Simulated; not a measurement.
# The false plateau in GW convergence: GaSe (P6_3/mmc), part 2 of 2

Wanted: the G0W0 gap of GaSe (P6_3/mmc) over a grid of bands and cutoffs.

G0W0 on PBE, plane waves, PAW; PAW set soft_1. Known limits of the many-body steps: not at the basis limit; no spin-orbit coupling; coarse k mesh.

So far. Step 6 (154 empty bands, screening to 150 eV): The G0W0 gap on the mesh is 1.828 eV.

The database entry behind the starting cell differs from later determinations by our own check (a about 0.4 % short), so it need not match the best structure at ambient conditions.

**7. 805 empty bands, screening to 150 eV**

Input file input.yaml:

```yaml
crystal:
  lattice:
    - [3.742, 0.0, 0.0]
    - [-1.871, 3.240667061, 0.0]
    - [0.0, 0.0, 15.919]
  atoms:
    - { symbol: Ga, position: [0.3333333333, 0.6666666667, 0.1733489568] }
    - { symbol: Ga, position: [0.6666666667, 0.3333333333, 0.6733489568] }
    - { symbol: Ga, position: [0.3333333333, 0.6666666667, 0.3266510432] }
    - { symbol: Ga, position: [0.6666666667, 0.3333333333, 0.8266510432] }
    - { symbol: Se, position: [0.3333333333, 0.6666666667, 0.5987216087] }
    - { symbol: Se, position: [0.6666666667, 0.3333333333, 0.0987216087] }
    - { symbol: Se, position: [0.3333333333, 0.6666666667, 0.9012783913] }
    - { symbol: Se, position: [0.6666666667, 0.3333333333, 0.4012783913] }
kpoints:
  mp_grid: { grid: [6, 6, 2] }
hamiltonian:
  xc: pbe
  pseudopotentials: { kind: paw, paw: { folder: soft_1 } }
scf:
  occupations: { method: fixed }
gw:
  n_empty_bands: 805
  ecut_chi: 150
  qp_bands: [v2, c2]
  qp_kpoints: band_edges
  screening: { model: contour_deformation }
```

Launch:

```bash
$ dft run input.yaml --threads 2 --pin off --max-ram 73728MiB --backend cuda --events-out ev --progress --plain --runs-dir out --devices 1 --max-vram 13GiB
```

Numbers of over 12 decimals in the logs are rounded to 6 here.

Log:

```text
GPUs: using 1 of 1 available (devices: 1).
[...]
GPU FFT provider: cuFFT
GPU libraries: cuBLAS 13.8.2, cuFFT 12.4.0, cuSOLVER 12.3.4
Crystal: 8 atoms, lattice volume = 193.043 Å³
Basis set: ecut = 420 eV, 3797 PW (Γ)
Bands: 70, of which v1, the nominal top of the filled ones, is band 58 counted from 1 (57 counted from 0)
Symmetry: 24 space group operations
[...]
k-points: 14 of 72
[...]
1    60      9.0079   -11.2918    -3.6284   -15.1411  0.7815     9.2295     9.2288  root
[...]
13    57      5.3744   -16.7977     1.7558   -14.2593  0.7518     4.5760     4.5920  root
    13    58      5.3744   -16.7977     1.7558   -14.2593  0.7518     4.5760     4.5920  root
    13    59      8.9941    -7.0182    -3.5621   -10.5509  0.7880     8.9648     8.9647  root
    13    60      8.9941    -7.0182    -3.5621   -10.5509  0.7880     8.9648     8.9647  root
[key lines of the parts left out:]
SCF converged after 10 iterations
Free energy (F): -37013.011684 eV
Fermi energy:    7.347239 eV
```

Elapsed: 2.3 min, on 1 × NVIDIA H100 80GB HBM3 (shared by 6 runs) with 2 threads of AMD EPYC 7R13 (Zen 3), shared host; peak memory 3.5 GiB; 3.4 min of CPU time.

The G0W0 gap on the mesh is 1.920 eV.

**8. 1430 empty bands, screening to 220 eV**

input.yaml: that of step 7 with these lines changed.

```diff
@@ -22,4 +22,4 @@
 gw:
-  n_empty_bands: 805
-  ecut_chi: 150
+  n_empty_bands: 1430
+  ecut_chi: 220
   qp_bands: [v2, c2]
```

Log:

```text
GPUs: using 1 of 1 available (devices: 1).
[...]
GPU FFT provider: cuFFT
GPU libraries: cuBLAS 13.8.2, cuFFT 12.4.0, cuSOLVER 12.3.4
Crystal: 8 atoms, lattice volume = 193.043 Å³
Basis set: ecut = 420 eV, 3797 PW (Γ)
Bands: 70, of which v1, the nominal top of the filled ones, is band 58 counted from 1 (57 counted from 0)
Symmetry: 24 space group operations
[...]
k-points: 14 of 72
[...]
7    60      8.7330    -9.0767    -3.7366   -12.8665  0.7864     8.7862     8.7862  root *
[...]
13    57      5.3744   -16.7977     1.6718   -14.2593  0.7518     4.4836     4.5079  root
    13    58      5.3744   -16.7977     1.6718   -14.2593  0.7518     4.4836     4.5079  root
    13    59      8.9941    -7.0182    -3.6072   -10.5509  0.7879     8.9197     8.9196  root
    13    60      8.9941    -7.0182    -3.6072   -10.5509  0.7879     8.9197     8.9196  root
[key lines of the parts left out:]
SCF converged after 10 iterations
Free energy (F): -37013.011684 eV
Fermi energy:    7.347239 eV
```

Run time: 4.9 min. Hardware: 1 × NVIDIA H100 80GB HBM3 (shared by 6 runs) with 2 threads; peak memory 7.4 GiB; 7.7 min of CPU time.

The G0W0 gap on the mesh is 1.917 eV.

**9. 438 empty bands, screening to 300 eV**

input.yaml: that of step 8 with these lines changed.

```diff
@@ -22,4 +22,4 @@
 gw:
-  n_empty_bands: 1430
-  ecut_chi: 220
+  n_empty_bands: 438
+  ecut_chi: 300
   qp_bands: [v2, c2]
```

Log:

```text
GPUs: using 1 of 1 available (devices: 1).
[...]
GPU FFT provider: cuFFT
GPU libraries: cuBLAS 13.8.2, cuFFT 12.4.0, cuSOLVER 12.3.4
Crystal: 8 atoms, lattice volume = 193.043 Å³
Basis set: ecut = 420 eV, 3797 PW (Γ)
Bands: 70, of which v1, the nominal top of the filled ones, is band 58 counted from 1 (57 counted from 0)
Symmetry: 24 space group operations
[...]
k-points: 14 of 72
[...]
1    60      9.0079   -11.2918    -3.4890   -15.1411  0.7811     9.3700     9.3682  root
[...]
13    57      5.3744   -16.7977     1.8613   -14.2593  0.7515     4.6862     4.6973  root
    13    58      5.3744   -16.7977     1.8613   -14.2593  0.7515     4.6862     4.6973  root
    13    59      8.9941    -7.0182    -3.4824   -10.5509  0.7876     9.0445     9.0444  root
    13    60      8.9941    -7.0182    -3.4824   -10.5509  0.7876     9.0445     9.0444  root
[key lines of the parts left out:]
SCF converged after 10 iterations
Free energy (F): -37013.011684 eV
Fermi energy:    7.347239 eV
```

It took 2.3 min on 1 × NVIDIA H100 80GB HBM3 (shared by 6 runs) with 2 threads; peak memory 12 GiB; 3.6 min of CPU time.

The G0W0 gap on the mesh is 1.923 eV.

**10. The grid**

Start PBE, 6×6×2 mesh. Times are wall times on 1 × NVIDIA H100 80GB HBM3 (shared by 6 runs) with 2 threads of AMD EPYC 7R13 (Zen 3), shared host, good to a factor of about two.

| cutoff (eV) | plane waves at q = 0 | bands summed | gap (eV) | Σc valence (eV) | Σc conduction (eV) | time |
| --- | --- | --- | --- | --- | --- | --- |
| 50 | 151 | 212 | 1.706 | 1.55 | -3.23 | 32 s |
| 50 | 151 | 863 | 1.714 | 1.34 | -3.43 | 91 s |
| 100 | 391 | 496 | 1.892 | 1.16 | -3.47 | 54 s |
| 100 | 391 | 2335 | 1.848 | 1.03 | -3.63 | 10 min |
| 150 | 823 | 212 | 1.828 | 1.48 | -3.19 | 44 s |
| 150 | 823 | 863 | 1.920 | 1.00 | -3.60 | 2.3 min |
| 220 | 1461 | 1488 | 1.917 | 0.90 | -3.70 | 4.9 min |
| 300 | 2217 | 496 | 1.923 | 1.12 | -3.47 | 2.3 min |

**11. Outcome**

```
212 bands, 50 eV   : 1.706 eV
863 bands, 50 eV   : 1.714 eV
496 bands, 100 eV  : 1.892 eV
2335 bands, 100 eV : 1.848 eV
212 bands, 150 eV  : 1.828 eV
863 bands, 150 eV  : 1.920 eV
1488 bands, 220 eV : 1.917 eV
496 bands, 300 eV  : 1.923 eV
mesh and start     : 6×6×2, PBE
```

In words: At 50 eV, going from 212 to 863 bands moves the gap by +0.01 eV. At 100 eV, going from 496 to 2335 bands moves the gap by −0.04 eV. At 150 eV, going from 212 to 863 bands moves the gap by +0.09 eV. At 212 bands, raising the cutoff from 50 to 150 eV moves it by +0.12 eV. At 863 bands, raising the cutoff from 50 to 150 eV moves it by +0.21 eV. At 496 bands, raising the cutoff from 100 to 300 eV moves it by +0.03 eV. Gaps are over the mesh's points; an edge off the mesh would be missed. A low cutoff hides what high bands add, so a band series at one cutoff can look settled before the gap is. The 6×6×2 mesh is coarse for this cell (its supercell is 22 Å along the shortest edge). The RPA ε∞ on it, from the PBE start, is 7.74 and 8.45; such meshes misread the long-range screening, most where the gap is narrow. The many-body steps are scalar-relativistic: spin-orbit coupling is not in them.

[Paths, hosts, dates, memory and timing lines, banners, echoed tables and standing remarks are left out of the program output.]

[Logs are printed without paths, hosts, clocks, repeated set-up lines and the standing remarks that a program may print on its own settings, such as how far it seeks lower states.]

[Runs of the session that timed out or met a known fault of the program may be left out.]

[Cells called generated may have been cut or substituted from an entry of the Crystallography Open Database or the Materials Project.]

[Hosts, paths, dates, database ids (printed as entryN), source tags and the programs' standing remarks are cut or masked in the printed files.]
